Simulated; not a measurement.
# ZrO2 (Pca2_1): the host for defect calculations

Before any defect goes in: ZrO2 (Pca2_1) at rest, and how it screens a charge.

Method: plane-wave PAW DFT, PBEsol; relaxation of the host's cell and atoms; PAW set soft_1, in the first sound run; inputs show where later runs differ.

Report form: the programs' logs are mostly left out.

**1. Set-up**

The structure is orthorhombic, space group Pca2_1 (No. 29). Conventional cell: a = 5.283 Å, b = 5.075 Å, c = 5.101 Å, α = 90.00°, β = 90.00°, γ = 90.00°. Zr has 7 O at 2.04 to 2.27 Å nearest. Nearest to O lie 4 Zr at 2.13 to 2.27 Å. Nearest to O lie 3 Zr at 2.04 to 2.16 Å. Farther neighbours and most contacts between anions are not listed.

**2. Host cell relaxation**

Cell and atoms are relaxed together, until forces and stress fall under their thresholds.

Contents of cell/input.yaml:

```yaml
crystal:
  lattice:
    - [5.2834025, 0.0, 0.0]
    - [0.0, 5.0746665, 0.0]
    - [0.0, 0.0, 5.101108]
  atoms:
    - { symbol: Zr, position: [0.03027406, 0.73353745, 0.74905537] }
    - { symbol: Zr, position: [0.53027406, 0.26646255, 0.74905537] }
    - { symbol: Zr, position: [0.96972594, 0.26646255, 0.24905537] }
    - { symbol: Zr, position: [0.46972594, 0.73353745, 0.24905537] }
    - { symbol: O, position: [0.2298769, 0.46329811, 0.50083504] }
    - { symbol: O, position: [0.36503085, 0.93263965, 0.60611058] }
    - { symbol: O, position: [0.86503085, 0.06736035, 0.60611058] }
    - { symbol: O, position: [0.7298769, 0.53670189, 0.50083504] }
    - { symbol: O, position: [0.13496915, 0.93263965, 0.10611058] }
    - { symbol: O, position: [0.7701231, 0.53670189, 0.00083504] }
    - { symbol: O, position: [0.63496915, 0.06736035, 0.10611058] }
    - { symbol: O, position: [0.2701231, 0.46329811, 0.00083504] }
basis:
  ecutwfc: 420
  xc_grid: 2
hamiltonian:
  xc: pbesol
  pseudopotentials: { kind: paw, paw: { folder: soft_1 }, xc_functional: pbe }
kpoints:
  mp_grid: { grid: [5, 6, 6] }
scf:
  occupations: { method: fixed }
  max_iter: 100
relax:
  f_tol: 0.005
  max_steps: 60
  cell: {}
output:
  forces: true
  stress: true
checkpoint:
  write: "../cell.run"
  compress: false
  write_wavefunctions: false
  write_every: 100000
```

Launch:

```sh
$ dft run input.yaml --threads 8 --pin off --max-ram 22609MiB --backend cpu --events-out ev --progress --plain --runs-dir out
```

Elapsed: 35 s, on 8 threads of Arm Neoverse V2, shared host; peak memory 0.79 GiB; 4.4 min of CPU time.

The steps of the relaxation:

```tsv
step	energy less that of the first step (eV)	largest force component (eV/Å)	pressure (GPa)	volume (Å³)
1	0.0000	0.0592	-3.42	136.77
2	-0.0270	0.0420	0.86	134.35
3	-0.0274	0.0303	0.03	134.78
4	-0.0282	0.0612	-0.03	134.62
5	-0.0285	0.0201	-0.03	134.67
6	-0.0286	0.0022	0.00	134.66
7	-0.0233	0.0021	-0.07	134.66
8	-0.0235	0.0007	0.00	134.61
9*	-0.0233	0.0007	0.00	134.61
```

Relaxation steps marked * repeat the geometry before them on a plane-wave basis chosen anew for their cell, so energy and pressure can jump there. The log counts 2 steps on a newly chosen plane-wave basis, not all of them marked here; energy and pressure can jump at such steps.

Forces are held to the 4 operations that the run works with; a distortion that breaks them can't arise in this run.

```tsv
conventional cell, symmetrised	before	after	change
a (Å)	5.283	5.257	-0.5 %
b (Å)	5.075	5.050	-0.5 %
c (Å)	5.101	5.071	-0.6 %
volume (Å³/atom)	11.40	11.22	-1.6 %
```

The atoms that moved most (Å, as changes of fractional coordinates times the final cell):

```tsv
atom	dx	dy	dz	length
O6	0.011	-0.013	0.013	0.021
O9	-0.011	-0.013	0.013	0.021
O11	-0.011	0.013	0.013	0.021
O7	0.011	0.013	0.013	0.021
O8	0.010	0.007	-0.004	0.013
O10	-0.010	0.007	-0.004	0.013
O5	0.010	-0.007	-0.004	0.013
O12	-0.010	-0.007	-0.004	0.013
```

This step gave:

* pressure: -0.003096 GPa

The relaxation ends with a largest force component of 6.9e-4 eV/Å and a pressure of 0.00 GPa.

**3. Dielectric tensors of the host**

The response to a uniform electric field gives the electronic dielectric tensor.

This step: plane-wave PAW DFPT, PBEsol; dielectric tensors, Born charges and zone-centre modes of the host; PAW set soft_1.

Contents of eps/input.yaml:

```yaml
crystal:
  lattice:
    - [5.2568723191, 0.0, 0.0]
    - [0.0, 5.0500747996, 0.0]
    - [0.0, 0.0, 5.0705547137]
  atoms:
    - { symbol: Zr, position: [0.0312751481, 0.7328269702, 0.7473252152] }
    - { symbol: Zr, position: [0.5312751481, 0.2671730298, 0.7473252152] }
    - { symbol: Zr, position: [0.9687248519, 0.2671730298, 0.2473252152] }
    - { symbol: Zr, position: [0.4687248519, 0.7328269702, 0.2473252152] }
    - { symbol: O, position: [0.2318567509, 0.4618834947, 0.5000771897] }
    - { symbol: O, position: [0.3671398817, 0.9300448504, 0.608598585] }
    - { symbol: O, position: [0.8671398817, 0.0699551496, 0.608598585] }
    - { symbol: O, position: [0.7318567509, 0.5381165053, 0.5000771897] }
    - { symbol: O, position: [0.1328601183, 0.9300448504, 0.108598585] }
    - { symbol: O, position: [0.7681432491, 0.5381165053, 7.71897e-05] }
    - { symbol: O, position: [0.6328601183, 0.0699551496, 0.108598585] }
    - { symbol: O, position: [0.2681432491, 0.4618834947, 7.71897e-05] }
basis:
  ecutwfc: 420
hamiltonian:
  xc: pbesol
  pseudopotentials: { kind: paw, paw: { folder: soft_1 }, xc_functional: pbe }
kpoints:
  mp_grid: { grid: [5, 5, 5] }
scf:
  occupations: { method: fixed }
  max_iter: 100
phonons:
  method: dfpt
  dielectric: true
  rigid_motions: translations
```

Elapsed: 2.5 min, on 8 threads; peak memory 2.5 GiB; 18 min of CPU time.

Electronic dielectric tensor:

```
5.41 0.00 0.00
0.00 5.73 0.00
0.00 0.00 5.43
```

Static dielectric tensor:

```
22.67  0.00  0.00
 0.00 29.02  0.00
 0.00  0.00 27.41
```

The principal values of the electronic dielectric tensor are 5.41, 5.43 and 5.73. The principal values of the static dielectric tensor are 22.67, 27.41 and 29.02.

**4. Primitive cell on a dense mesh**

A dense mesh gives the host's converged energy, against which the supercell's sampling is tested.

This step: plane-wave PAW DFT, PBEsol; single point of the host's primitive cell on a dense mesh; PAW set soft_1.

dense/input.yaml, as its differences from eps/input.yaml of step 3:

```diff
@@ -20,2 +20,3 @@
   ecutwfc: 420
+  xc_grid: 2
 hamiltonian:
@@ -24,9 +25,5 @@
 kpoints:
-  mp_grid: { grid: [5, 5, 5] }
+  mp_grid: { grid: [5, 6, 6] }
 scf:
-  occupations: { method: fixed }
-  max_iter: 100
-phonons:
-  method: dfpt
-  dielectric: true
-  rigid_motions: translations
+  occupations: { method: fermi_dirac, width: 0.01 }
+  max_iter: 80
```

Elapsed: 4.6 s, on 8 threads; peak memory 0.74 GiB.

**5. Self-consistent run**

This step: plane-wave PAW DFT, PBEsol; single point of the defect-free supercell, a test of its k-points; PAW set soft_1.

System of this step: ZrO2 (Pca2_1). The cell holds 96 atoms: 32 Zr and 64 O. Its edges and angles: a = 10.514 Å, b = 11.386 Å, c = 10.141 Å, α = 90.0°, β = 90.0°, γ = 62.5°.

Contents of pristine.sampling/input.yaml:

```yaml
crystal:
  lattice:
    - [10.5137446382, 0.0, 0.0]
    - [5.2568723191, 10.1001495992, 0.0]
    - [0.0, 0.0, 10.1411094273]
  atoms:
    - { symbol: Zr, position: [0.0824308315, 0.8664134851, 0.3736626076] }
    - { symbol: Zr, position: [0.3324308315, 0.3664134851, 0.3736626076] }
    - { symbol: Zr, position: [0.1988443166, 0.1335865149, 0.3736626076] }
    - { symbol: Zr, position: [0.4488443166, 0.6335865149, 0.3736626076] }
    - { symbol: Zr, position: [0.1675691685, 0.6335865149, 0.1236626076] }
    - { symbol: Zr, position: [0.4175691685, 0.1335865149, 0.1236626076] }
    - { symbol: Zr, position: [0.0511556834, 0.3664134851, 0.1236626076] }
    - { symbol: Zr, position: [0.3011556834, 0.8664134851, 0.1236626076] }
    - { symbol: O, position: [0.2504575018, 0.7309417474, 0.2500385948] }
    - { symbol: O, position: [0.5004575018, 0.2309417474, 0.2500385948] }
    - { symbol: O, position: [0.2010587283, 0.9650224252, 0.3042992925] }
    - { symbol: O, position: [0.4510587282, 0.4650224252, 0.3042992925] }
    - { symbol: O, position: [0.1660811534, 0.5349775748, 0.3042992925] }
    - { symbol: O, position: [0.4160811534, 0.0349775748, 0.3042992925] }
    - { symbol: O, position: [0.2313992492, 0.2690582526, 0.2500385948] }
    - { symbol: O, position: [0.4813992492, 0.7690582526, 0.2500385948] }
    - { symbol: O, position: [0.0839188466, 0.9650224252, 0.0542992925] }
    - { symbol: O, position: [0.3339188466, 0.4650224252, 0.0542992925] }
    - { symbol: O, position: [-0.0004575018, 0.7690582526, 3.85948e-05] }
    - { symbol: O, position: [0.2495424982, 0.2690582526, 3.85948e-05] }
    - { symbol: O, position: [0.0489412718, 0.5349775748, 0.0542992925] }
    - { symbol: O, position: [0.2989412718, 0.0349775748, 0.0542992925] }
    - { symbol: O, position: [0.0186007508, 0.2309417474, 3.85948e-05] }
    - { symbol: O, position: [0.2686007508, 0.7309417474, 3.85948e-05] }
    - { symbol: Zr, position: [0.0824308315, 0.8664134851, 0.8736626076] }
    - { symbol: Zr, position: [0.3324308315, 0.3664134851, 0.8736626076] }
    - { symbol: Zr, position: [0.1988443166, 0.1335865149, 0.8736626076] }
    - { symbol: Zr, position: [0.4488443166, 0.6335865149, 0.8736626076] }
    - { symbol: Zr, position: [0.1675691685, 0.6335865149, 0.6236626076] }
    - { symbol: Zr, position: [0.4175691685, 0.1335865149, 0.6236626076] }
[... 60 atom lines left out ...]
    - { symbol: O, position: [0.4995424982, 0.7690582526, 0.5000385948] }
    - { symbol: O, position: [0.7495424982, 0.2690582526, 0.5000385948] }
    - { symbol: O, position: [0.5489412718, 0.5349775748, 0.5542992925] }
    - { symbol: O, position: [0.7989412718, 0.0349775748, 0.5542992925] }
    - { symbol: O, position: [0.5186007508, 0.2309417474, 0.5000385948] }
    - { symbol: O, position: [0.7686007508, 0.7309417474, 0.5000385948] }
basis:
  ecutwfc: 420
  xc_grid: 2
hamiltonian:
  xc: pbesol
  pseudopotentials: { kind: paw, paw: { folder: soft_1 }, xc_functional: pbe }
kpoints:
  mp_grid: { grid: [1, 1, 1], shift: [0.25, 0.25, 0.25] }
scf:
  occupations: { method: fermi_dirac, width: 0.01 }
  max_iter: 80
```

Run time: 14 s. Hardware: 8 threads; peak memory 2.6 GiB.

Numbers from this step:

| Quantity | Value |
| --- | --- |
| energy over dense mesh | 1.24e-4 eV/atom |

**6. Defect free supercell relaxed from its symmetric sites**

This cell, the one that will hold the defects, is built from the relaxed host. Its coarser k-points can move the atoms a little, so it is relaxed from the symmetric sites, as the reference for the test of stability.

This step: plane-wave PAW DFT, PBEsol; relaxation of the defect-free supercell from its symmetric sites; PAW set soft_1.

pristine.symmetric/input.yaml, as its differences from pristine.sampling/input.yaml of step 5:

```diff
@@ -54 +54,12 @@
   max_iter: 80
+output:
+  forces: true
+relax:
+  f_tol: 0.01
+  max_steps: 60
+  escape_saddle: false
+checkpoint:
+  write: "../pristine.symmetric.run"
+  compress: false
+  write_wavefunctions: false
+  write_every: 100000
```

Elapsed: 30 s, on 8 threads; peak memory 2.6 GiB.

Hardly anything moved in the relaxation; the energy changed by under 0.2 meV an atom.

**7. Defect free supercell relaxed from displaced atoms**

This step: plane-wave PAW DFT, PBEsol; relaxation of the defect-free supercell from random displacements, a test of the host's stability; PAW set soft_1.

pristine.rattled/input.yaml, as its differences from pristine.symmetric/input.yaml of step 6:

```diff
@@ -58,6 +58,6 @@
   f_tol: 0.01
-  max_steps: 60
-  escape_saddle: false
+  max_steps: 120
+  random_displacement: { amplitude: 0.08, seed: 215 }
 checkpoint:
-  write: "../pristine.symmetric.run"
+  write: "../pristine.rattled.run"
   compress: false
```

Wall time 87 s (8 threads); peak memory 2.7 GiB.

Step by step:

```tsv
step	energy less that of the first step (eV)	largest force component (eV/Å)
1	0.0000	2.4816
2	-3.0434	1.3054
3	-4.3486	0.0533
4	-4.3486	0.0538
5	-4.3533	0.0051
6	-4.3533	0.0051
```

The relaxation ends 45 meV an atom lower than the displaced start, with a largest force component of 0.0051 eV/Å.

**8. Results**

```json
{
  "primitive cell vectors, lengths": "5.257, 5.050, 5.071 Å",
  "electronic dielectric constant": "principal values (5.41, 5.43, 5.73)",
  "static dielectric constant": "principal values (22.67, 27.41, 29.02)",
  "gap on the k-mesh of the response run (PBEsol)": "3.87 eV",
  "supercell relaxed in its symmetry less the displaced and relaxed one": "0.000 eV",
  "energy an atom at one point at (¼, ¼, ¼) less that on the dense mesh": "0.000 eV"
}
```

**Reading.** Step 7: The energy fell by 4.353 eV from the randomly displaced start; the atoms end within 0.005 Å of the sites as typed. The displaced cell ends within 0.01 eV of the symmetric one relaxed in its symmetry, so no lower structure shows in this supercell. The k-mesh can miss the band edges, so this gap is an upper bound at this level. All at zero temperature.

[Logs are printed without paths, hosts, clocks, repeated set-up lines and the standing remarks that a program may print on its own settings, such as how far it seeks lower states.]

[Hosts, paths, dates, database ids (printed as entryN), source tags and the programs' standing remarks are cut or masked in the printed files.]

[Runs of the host that timed out are not shown.]

[For some hosts the program warned that the k-mesh of the response run may be too coarse for force constants and the static dielectric constant; such warnings are not always shown.]
